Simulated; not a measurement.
# Al_H (−2) in a 64-atom cell of AlH3 (Fd-3m), part 2 of 2

Wanted: the geometry of Al_H at charge −2 in AlH3 (Fd-3m), and the states that it brings. We take a cell of 64 host atoms with 1 H taken out and 1 Al put in.

Plane-wave PAW DFT, PBEsol and r2SCAN; relaxation and single points of a defect supercell at fixed charge in a uniform background.

So far: The starting structure; Relaxation, PBEsol.

## 3. Single point

Level of this step: plane-wave PAW DFT, PBEsol; single point of a charged defect supercell on the structure relaxed with PBEsol.

The relaxed structure is kept and the sampling changed to a 2×2×2 shifted mesh. This run also reports how far each state near the gap is spread, and the spin density at the nuclei.

The sampling is now a 2×2×2 shifted mesh.

qm2_M2.point/input.yaml

```yaml
crystal:
  checkpoint: "../qm2_M2.relax.run"
  host: checkpoint
total_charge: -2
basis:
  ecutwfc: 420
  xc_grid: 2
hamiltonian:
  xc: pbesol
kpoints:
  mp_grid: { grid: [2, 2, 2], shift: [0.5, 0.5, 0.5] }
magnetization:
  spin_polarized: true
  initial_magnetization: 2
  spin_locking: { lock_magnetization: hard }
scf:
  occupations: { method: fermi_dirac, width: 0.01 }
  max_iter: 80
output:
  forces: true
  eigenvalues: true
  charged_corrections:
    epsilon: 3.61
    static_epsilon: 7.73
    defect_position: [0.5, 0.696701, 0.5]
  eigenstates: { localisation: true }
  populations: true
  efg: {}
  band_densities: [{ bands: [v1, v1] }, { bands: [c1, c1] }]
  write_density: true
  write_potential: true
  volumetric_format: npy
  elf: true
checkpoint:
  read: "../qm2_M2.relax.run"
  write: "../qm2_M2.point.run"
  compress: false
  write_wavefunctions: false
  write_every: 100000
```

Started as:

```bash
$ dft run input.yaml --threads 4 --pin off --max-ram 7536MiB --backend cpu --events-out ev --progress --plain --runs-dir out
```

Numbers of over 12 decimals in the logs are rounded to 6 here.

Output:

```text
[...]
crystal.checkpoint: the structure is that of <dir>, a `relax` run, at its step 16: its result, under pbesol at a charge of -2 e; 64 atoms read, 0 with a starting moment; crystal.structure_sha256 for this input is
[...]
Crystal: 64 atoms, lattice volume = 734.122 Å³
Basis set: ecut = 420 eV, 14363 PW (Γ), exchange–correlation on 128×128×128 points (8 copies of the dense FFT grid, shifted against one another)
Bands: 115, of which v1, the nominal top of the filled ones, is band 50 counted from 1 (49 counted from 0)
Symmetry: 1 space group operations
[...]
k-points: 4 of 8 (time reversal used)
[...]
Stability of the state it starts from, as read at its close in the collinear treatment: not read negative (Ritz values of 1 − χ₀K, real part plus size of imaginary part, from 0.92 to 1.1, by its mixing steps under no symmetry); [...]
Starting moments: Σ|m| = 2 μB on 64 of 64 sites; this step starts from the density that it was given
[...]
iter 1 solved again at ethr=2.60e-5 eV; its pass at ethr=3.10e-3 eV (dr2=2.60e-2 eV) is discarded
[...]
SCF iter   9: F=-9643.701040 eV  HF=-9643.701040 eV  |F-HF|=1.97e-9  |Δ(HF+E_count)|=   1.52e-8  Δρ=1.32e-7 (↑1.32e-7 ↓1.25e-7)  dr2=9.66e-10  dr2_m=4.27e-11  M=2.000 μB ∫|m|=2.043 μB  ethr=1.08e-11  ⟨swp⟩=7.6  Hψ=3658  notcnv=0
SCF 1 converged in 9 iterations: F = -9643.701040 eV  dr2 = 9.66e-10
[...]
SCF converged after 9 iterations
[...]
Magnetization: 2.0000 μB (51.0000 up, 49.0000 down)
Absolute magnetization: 2.0441 μB (∫|ρ↑−ρ↓|, with the PAW one-centre terms)
[...]
Per-site moments (μB) at R_I (Å): [(0.00594206, 0.707850), (0.012534, 0.695318), (0.00144404, 0.702728), [... 61 left out ...]
Free energy (F): -9643.701040 eV
[...]
Internal energy: -9643.701040 eV  (E = F + TS)
E sigma→0 (E₀):  -9643.701040 eV
Entropy (-TS):   -0.000000 eV (-0.000 meV/atom)
Fermi energy:    3.169523 (↑ 3.217361, ↓ 2.310295) eV
[...]
--- Forces (eV/Å), atoms counted from 1 ---
  atom   1  Al     0.00877560     0.05152993    -0.00114633
  atom   2  Al    -0.01486916    -0.00531963     0.02065665
  [... 3 atoms left out ...]
  atom   6  Al     0.01694803    -0.08310536     0.01826983
  [... 9 atoms left out ...]
  atom  16  Al    -0.00370351     0.16243095    -0.00139277
  [... 3 atoms left out ...]
  atom  20  H     -0.02371439     0.00467597    -0.00959150
  [... 11 atoms left out ...]
  atom  32  Al     0.02332030    -0.08714545     0.02851199
  [... 1 atom left out ...]
  atom  34  H     -0.00992161     0.00435291    -0.02305144
  [... 5 atoms left out ...]
  atom  40  H     -0.00916813     0.00826003     0.01524184
  [... 1 atom left out ...]
  atom  42  H      0.01328458    -0.01807843     0.03074125
  [... 5 atoms left out ...]
  atom  48  H      0.02161633    -0.01614891     0.03517427
  [... 9 atoms left out ...]
  atom  58  H      0.03155709    -0.01631478     0.01161355
  [... 5 atoms left out ...]
  atom  64  H      0.03587486    -0.01716457     0.02109426
  max |Σ_I F_I| component: 8.84e-6 eV/Å
--- PAW observables at the nuclei: V_zz in 10²¹ V/m², potentials from the cell's mean, atoms counted from 1 ---
  [... 10 lines on atoms farther from the defect left out ...]
  atom   6  Al V_zz =    -1.270417   η = 0.0339   by run symmetry: allowed
            electrostatic potential = -1222.076679 V   contact ρ = 10042.310521 e/Å³   contact ρ_s (e/Å³): all electrons +0.131504, valence +0.136191
  [... 18 lines on atoms farther from the defect left out ...]
  atom  16  Al V_zz =    -1.273664   η = 0.0494   by run symmetry: allowed
[...]
atom  20  H  V_zz =    +1.003900   η = 0.2651   by run symmetry: allowed
[...]
atom  32  Al V_zz =    +0.774342   η = 0.9553   by run symmetry: allowed
[...]
atom  34  H  V_zz =    +1.004099   η = 0.2647   by run symmetry: allowed
[...]
atom  40  H  V_zz =    +0.986950   η = 0.3037   by run symmetry: allowed
[...]
atom  42  H  V_zz =    +1.268925   η = 0.2168   by run symmetry: allowed
[...]
atom  48  H  V_zz =    +1.182950   η = 0.2066   by run symmetry: allowed
[...]
atom  58  H  V_zz =    +1.269940   η = 0.2162   by run symmetry: allowed
[...]
atom  64  H  V_zz =    +1.181926   η = 0.2074   by run symmetry: allowed
[...]
--- Charged-cell corrections in eV (Makov–Payne, q = -2.000 e, ε = 3.610 of the electrons, 7.730 with the ions) ---
[...]
E_corr1          = +2.509132  (monopole, q²α_M/2εL)
  F Makov-Payne    = n/a  (the rows are of the electrons' constant alone; dft place-levels tells what screens the charge)
[...]
--- Band table (eV; the first three rows and the last of 8) ---
[...]
[... further k-points left out ...]
--- Löwdin populations: 64 sites ---
  site symbol       q [e]    m [muB]
     0     Al      2.3816     0.0412
     1     Al      2.4195     0.0922
  [... 3 atoms left out ...]
     5     Al      2.6222     0.0425
  [... 9 atoms left out ...]
    15     Al      2.6037     0.0377
  [... 3 atoms left out ...]
    19      H      1.1980     0.0000
  [... 11 atoms left out ...]
    31     Al      3.1770     0.8676
  [... 1 atom left out ...]
    33      H      1.1980     0.0001
  [... 5 atoms left out ...]
    39      H      1.1951    -0.0004
  [... 1 atom left out ...]
    41      H      1.1902     0.0035
  [... 5 atoms left out ...]
    47      H      1.1843     0.0001
  [... 9 atoms left out ...]
    57      H      1.1901     0.0035
  [... 5 atoms left out ...]
    63      H      1.1843     0.0001
  spilling = 0.014094 (of n_electrons = 100.000000)
--- Band densities, each state counted as filled ---
  window                                       electrons  max residual (eV)  cut levels
  bands: [v1, v1]                    1.000000 + 1.000000             4.7e-4           0
  bands: [c1, c1]                    1.000000 + 1.000000             3.3e-4           0
```

Elapsed: 61 s, on 4 threads of Arm Neoverse V1, shared host; peak memory 2.1 GiB; 3.9 min of CPU time.

Under PBEsol at a 2×2×2 shifted mesh the largest force component on this structure is 0.16 eV/Å, so it isn't at rest in these settings.

States next to the filling edge at the first k-point, on the run's own zero (eigenstates.tsv). The participation number counts the atoms that a state is spread over, of 64; bands count from 0.

```tsv
spin	band	energy (eV)	occupation	participation	largest share on	share
down	43	-0.807	1.00	37.7	H46	0.05
down	44	-0.745	1.00	36.7	H56	0.06
down	45	-0.583	1.00	37.5	H54	0.07
down	46	-0.320	1.00	38.6	H34	0.04
down	47	0.000	1.00	14.0	Al32	0.23
down	48	1.333	1.00	10.3	Al32	0.23
down	49	3.269	0.00	35.4	Al32	0.12
down	50	3.366	0.00	44.0	Al32	0.07
down	51	3.493	0.00	46.6	Al32	0.06
down	52	3.705	0.00	41.7	Al32	0.06
down	53	3.712	0.00	35.7	Al6	0.08
up	45	-0.661	1.00	37.5	H54	0.07
up	46	-0.352	1.00	38.6	H34	0.04
up	47	-0.183	1.00	20.6	Al32	0.16
up	48	1.146	1.00	11.5	Al32	0.20
up	49	2.970	1.00	18.2	Al32	0.20
up	50	3.041	1.00	16.0	Al32	0.22
up	51	3.389	0.00	40.2	Al32	0.07
up	52	3.542	0.00	48.1	Al32	0.04
up	53	3.586	0.00	38.5	Al6	0.08
up	54	3.786	0.00	38.5	Al5	0.05
up	55	3.839	0.00	54.1	Al32	0.03
```

Under PBEsol at the first k-point of a 2×2×2 shifted mesh, the highest filled state is spin up, spread over 16 of 64 atoms, and the lowest empty one, 0.23 eV above it, is spin down, spread over 35 of 64 atoms.

Valence electrons by atom (Löwdin), nearest atoms first, with the excess over far atoms of the same element, which can also hold differences between inequivalent host sites (the log counts sites from 0):

```tsv
atom	distance from the centre (Å)	electrons	excess
Al6	1.44	2.622	0.228
Al16	1.49	2.604	0.209
Al32	1.98	3.177	0.782
H48	2.33	1.184	-0.024
H64	2.33	1.184	-0.024
H58	2.43	1.190	-0.019
H42	2.43	1.190	-0.018
H20	2.50	1.198	-0.011
```

The largest moments in the atoms' spheres: Al32 0.23, Al12 0.01, Al4 0.01, Al10 0.01, Al2 0.01, Al8 0.01 μB.

Contact couplings A = (2/3) μ0 ge μB gN μN ρs / (2S h), for each element's most abundant magnetic isotope:

```tsv
atom	isotope	distance from the centre (Å)	contact spin density (e/Å³)	A (MHz)
Al12	27Al	3.91	2.00	173.0
Al4	27Al	3.91	2.00	172.8
Al10	27Al	3.93	1.82	157.4
Al2	27Al	3.94	1.82	157.3
Al8	27Al	4.78	1.04	90.1
Al15	27Al	5.17	0.971	83.9
Al13	27Al	5.18	0.968	83.6
Al7	27Al	5.19	0.949	81.9
Al5	27Al	5.20	0.946	81.7
Al14	27Al	4.78	0.828	71.5
```

Spin density in the bc plane at fractional x = 0.500, through the centre, with atoms of H and Al within 0.45 Å of it.

Ten even steps from '0' (-0.55 × 1e-2 e/Å³) to '9' (4.97 × 1e-2 e/Å³), each cell a mean:
```
1111111111111111111111111
1111111111111111111112111
1111111111111111111122111
1111111111111111111121111
0111111111111111111111100
1111110011100011100001111
2211111111100011100012233
3211111111100011111234554
4321111111111111122356887
4211111111111111123457997
2111111001111100012244433
0000000000111100001121111
0000000000111100001233211
3111111111111100012467765
4211111111111111123468997
3211111111110111122346765
3211111111100011111123343
2111110111100011100011122
1111110111110011111111111
0111111111111111111111100
1111111111111111111121111
1111111111111111111122111
1111111111111111111111111
1111111111111111111111111
```
Columns run along b (9.0 Å), rows up along c (9.0 Å). Atoms in or near the plane, at fractional coordinates: H at (0.00, 0.80), H at (0.50, 0.30), H at (0.00, 0.20), H at (0.50, 0.70), H at (0.30, 0.50), H at (0.80, 0.00), H at (0.19, 0.00), Al at (0.92, 0.50).

Electrostatic potential energy in the bc plane at fractional x = 0.500, through the centre, with atoms of H and Al within 0.45 Å of it. With pseudopotentials it is smooth inside the atoms' cores, unlike the true potential.

Ten even steps from '0' (-18 eV) to '9' (6 eV), each cell a mean:
```
8887327999999999999405888
8877779999999999999877788
8766789999999999999887778
3676789999999999999987775
0377888999999999998888872
2688887899986799997789985
8999987888850278887789999
9999998887750277778899999
9999999876777775568998778
7999999877788865568875334
4899998457888876678861221
2799995017888887889841562
3799997237888887788851351
6899999777788876568873112
8999999876778875468887657
9999999877762476678999889
9999998888850178788999999
6899986889974589988899997
0588887899999999998888871
1677788999999999999888872
7766789999999999999987777
8776789999999999999887788
8887558999999999999757888
9886006999999999998204888
```
Columns run along b (9.0 Å; values clipped at the 3rd and 97th percentile), rows up along c (9.0 Å). Atoms in or near the plane, at fractional coordinates: H at (0.00, 0.80), H at (0.50, 0.30), H at (0.00, 0.20), H at (0.50, 0.70), H at (0.30, 0.50), H at (0.80, 0.00), H at (0.19, 0.00), Al at (0.92, 0.50).

ELF in the bc plane at fractional x = 0.500, through the centre, with atoms of H and Al within 0.45 Å of it. It is the smooth field of the valence electrons, not physical close to the nuclei.

Ten even steps from '_' (0.01 × 1e-1) to '@' (9.99 × 1e-1), each cell a mean:
```
__..++@@@@@@@@%%--______________..**@@@@@@@@##::__
--::--**%%%%##--__________________::++%%@@%%++::::
%%##==--==--::..____________________..--====::==##
@@@@##::::--====::____::==--______::====--::--##@@
@@@@##--==%%@@%%++..::**%%%%--__::**@@%%**----%%@@
@@@@++::**@@@@@@++::++@@@@@@##::::%%@@@@%%--::**@@
**++::..++@@@@@@++--##@@@@@@%%--::##@@@@##--..::++
::..____--**##++----##@@@@@@%%==::==****==::::::::
++--..____..::::::::++%%@@@@##==--====----==++##**
%%##--____..==****==--==++++==++****++====****%%%%
@@%%++..__==@@@@@@%%==....::==##@@%%##****==::--**
%%%%++....**@@@@@@@@++..__::++%%@@@@%%##**--==##==
%%%%++..__**@@@@@@@@++..__::++%%@@@@%%####--::====
%%##==____::**%%%%**--::----==**##%%##******++**%%
##==..____..::----::==##%%%%**====++++====++##%%%%
::..____..====--::::##@@@@@@%%++----==--::::======
==--....++@@@@%%==--##@@@@@@@@==::++####==....::--
@@%%--::**@@@@@@**::++@@@@@@%%::::##@@@@##::..++%%
@@@@**::++@@@@@@**..--##@@%%==..--%%@@@@##::--%%@@
@@@@##::--++##**--____--**==..__::**####==::==%%@@
@@%%++::::::::..________..________..::::::::--**@@
++==--++##**==..____________________::++**++----++
....==%%@@@@@@**::________________--##@@@@@@**::..
__..**@@@@@@@@@@==______________..**@@@@@@@@%%::__
```
Columns run along b (9.0 Å), rows up along c (9.0 Å). Atoms in or near the plane, at fractional coordinates: H at (0.00, 0.80), H at (0.50, 0.30), H at (0.00, 0.20), H at (0.50, 0.70), H at (0.30, 0.50), H at (0.80, 0.00), H at (0.19, 0.00), Al at (0.92, 0.50).

## 4. Single point on the relaxed structure, r2SCAN

r2SCAN on the same structure is run to see how far the result rests on the functional, though not on the errors that semilocal functionals share; the sampling changes too, to one point at (¼, ¼, ¼), so differences hold both changes.

The sampling is now one point at (¼, ¼, ¼).

qm2_M2.r2scan/input.yaml

```yaml
crystal:
  checkpoint: "../qm2_M2.relax.run"
  host: checkpoint
total_charge: -2
basis:
  ecutwfc: 500
  xc_grid: 2
hamiltonian:
  xc: r2scan
kpoints:
  mp_grid: { grid: [1, 1, 1], shift: [0.25, 0.25, 0.25] }
magnetization:
  spin_polarized: true
  initial_magnetization: 2
  spin_locking: { lock_magnetization: hard }
scf:
  occupations: { method: fermi_dirac, width: 0.01 }
  max_iter: 80
output:
  forces: true
  eigenvalues: true
  charged_corrections:
    epsilon: 3.61
    static_epsilon: 7.73
    defect_position: [0.5, 0.696701, 0.5]
checkpoint:
  write: "../qm2_M2.r2scan.run"
  compress: false
  write_wavefunctions: false
  write_every: 100000
```

Output:

```text
[...]
Warning: This run holds its total moment fixed (magnetization.spin_locking.lock_magnetization: hard) and mixes its density by anderson or broyden (scf.mixing.algorithm, typed or taken by auto). [...]
[...]
Crystal: 64 atoms, lattice volume = 734.122 Å³
Basis set: ecut = 500 eV, 18805 PW (Γ), exchange–correlation on 144×144×144 points (8 copies of the dense FFT grid, shifted against one another)
Bands: 115, of which v1, the nominal top of the filled ones, is band 50 counted from 1 (49 counted from 0)
Symmetry: 1 space group operations
[...]
k-points: 1
[...]
Starting moments: Σ|m| = 2 μB on 1 of 64 sites
[...]
atom   2  Al     0.04741252    -0.04490071     0.07969716
  [... 3 atoms left out ...]
  atom   6  Al    -0.01551462     0.15461830    -0.01494420
  [... 9 atoms left out ...]
  atom  16  Al     0.03860957     0.11807392     0.04092283
  [... 3 atoms left out ...]
  atom  20  H      0.06334403    -0.06437124     0.09210348
  [... 11 atoms left out ...]
  atom  32  Al    -0.01902487    -0.12830635    -0.01329662
  [... 1 atom left out ...]
  atom  34  H      0.09184234    -0.06478436     0.06411104
  [... 5 atoms left out ...]
  atom  40  H     -0.10031219    -0.03184988    -0.04815426
  [... 1 atom left out ...]
  atom  42  H     -0.09301199     0.01622397    -0.15806185
  [... 5 atoms left out ...]
  atom  48  H      0.10926470    -0.01271812     0.18043884
  [... 9 atoms left out ...]
  atom  58  H     -0.15777662     0.01778732    -0.09439038
  [... 5 atoms left out ...]
  atom  64  H      0.18081323    -0.01394476     0.10944558
  max |Σ_I F_I| component: 6.99e-4 eV/Å
[...]
E_corr1          = +2.509132  (monopole, q²α_M/2εL)
[...]
--- Band table (eV) ---
[...]
[key lines of the parts left out:]
SCF converged after 16 iterations
Magnetization: 2.0000 μB (51.0000 up, 49.0000 down)
Free energy (F): -9930.590498 eV
Fermi energy:    3.429633 (↑ 3.460492, ↓ 2.549942) eV
```

It took 37 s on 4 threads; peak memory 1.8 GiB.

Under r2SCAN at one point at (¼, ¼, ¼) the largest force component on this structure is 0.24 eV/Å, so it isn't at rest in these settings. Filled and empty levels lie 0.48 eV apart, against 0.25 eV under PBEsol at the same k-points.

The largest moments in the atoms' spheres: Al32 0.26, Al12 0.01, Al4 0.01, Al10 0.01, Al2 0.01, H58 0.01 μB.

## 5. Outcome

| Quantity | Value |
| --- | --- |
| charge | −2 |
| total moment | 2.00 μB, locked in the input |
| energy over the lowest state of this charge, uncorrected | 0.07 eV |
| energy gained in the first finished relaxation of this state as set up | 12.77 eV, from the randomly displaced start |
| largest displacement from the ideal sites (PBEsol) | 1.98 Å |
| neighbours of Al32 (PBEsol) | H 2.68, H 2.68, H 2.76, H 2.77, H 2.80, H 2.80, H 2.82, Al 2.82, H 2.82 Å |
| move of Al32 off its site | 1.98 Å |
| highest filled state at the first k-point | spin up, spread over 16 of 64 atoms |
| lowest empty state at the first k-point | 0.23 eV above it, spin down, spread over 35 of 64 atoms |

What this shows: At charge −2 the cell relaxes by 12.77 eV from its start (a figure that depends in part on that start) in its first finished relaxation; after the last one (PBEsol) atoms stand up to 1.98 Å from the ideal sites; at the first k-point the highest filled state is spread over 16 of 64 atoms and the lowest empty one lies 0.23 eV above it. Another run of this charge, with another spin or start, lies 0.07 eV lower under PBEsol at a 2×2×2 shifted mesh, a margin that sampling or further relaxation can turn. The energy fell by 12.766 eV from the randomly displaced start; against the sites as typed, Al32 ends farthest off, by 1.98 Å, once the mean shift is taken out. Al32 ends 1.98 Å from where it was put, so the defect's name tells the start alone. Under PBEsol at a 2×2×2 shifted mesh the largest force component on this structure is 0.16 eV/Å, so it isn't at rest in these settings. Under PBEsol the spin or a carrier reads as spread out; as far as it is, those hyperfine couplings shrink as the cell grows and aren't those of a centre alone. Keep in mind: PBEsol makes the gap too small and tends to spread out bound carriers; force components of up to 0.16 eV/Å remain in a run at the final settings.

[Logs are printed without paths, hosts, clocks, repeated set-up lines and the standing remarks that a program may print on its own settings, such as how far it seeks lower states.]

[Hosts, paths, dates, database ids (printed as entryN), source tags and the programs' standing remarks are cut or masked in the printed files.]

[A defect's name tells the site on which it was built; relaxed atoms can leave that site.]

[For some hosts the program warned that the k-mesh of the response run may be too coarse for force constants and the static dielectric constant; such warnings are not shown here.]
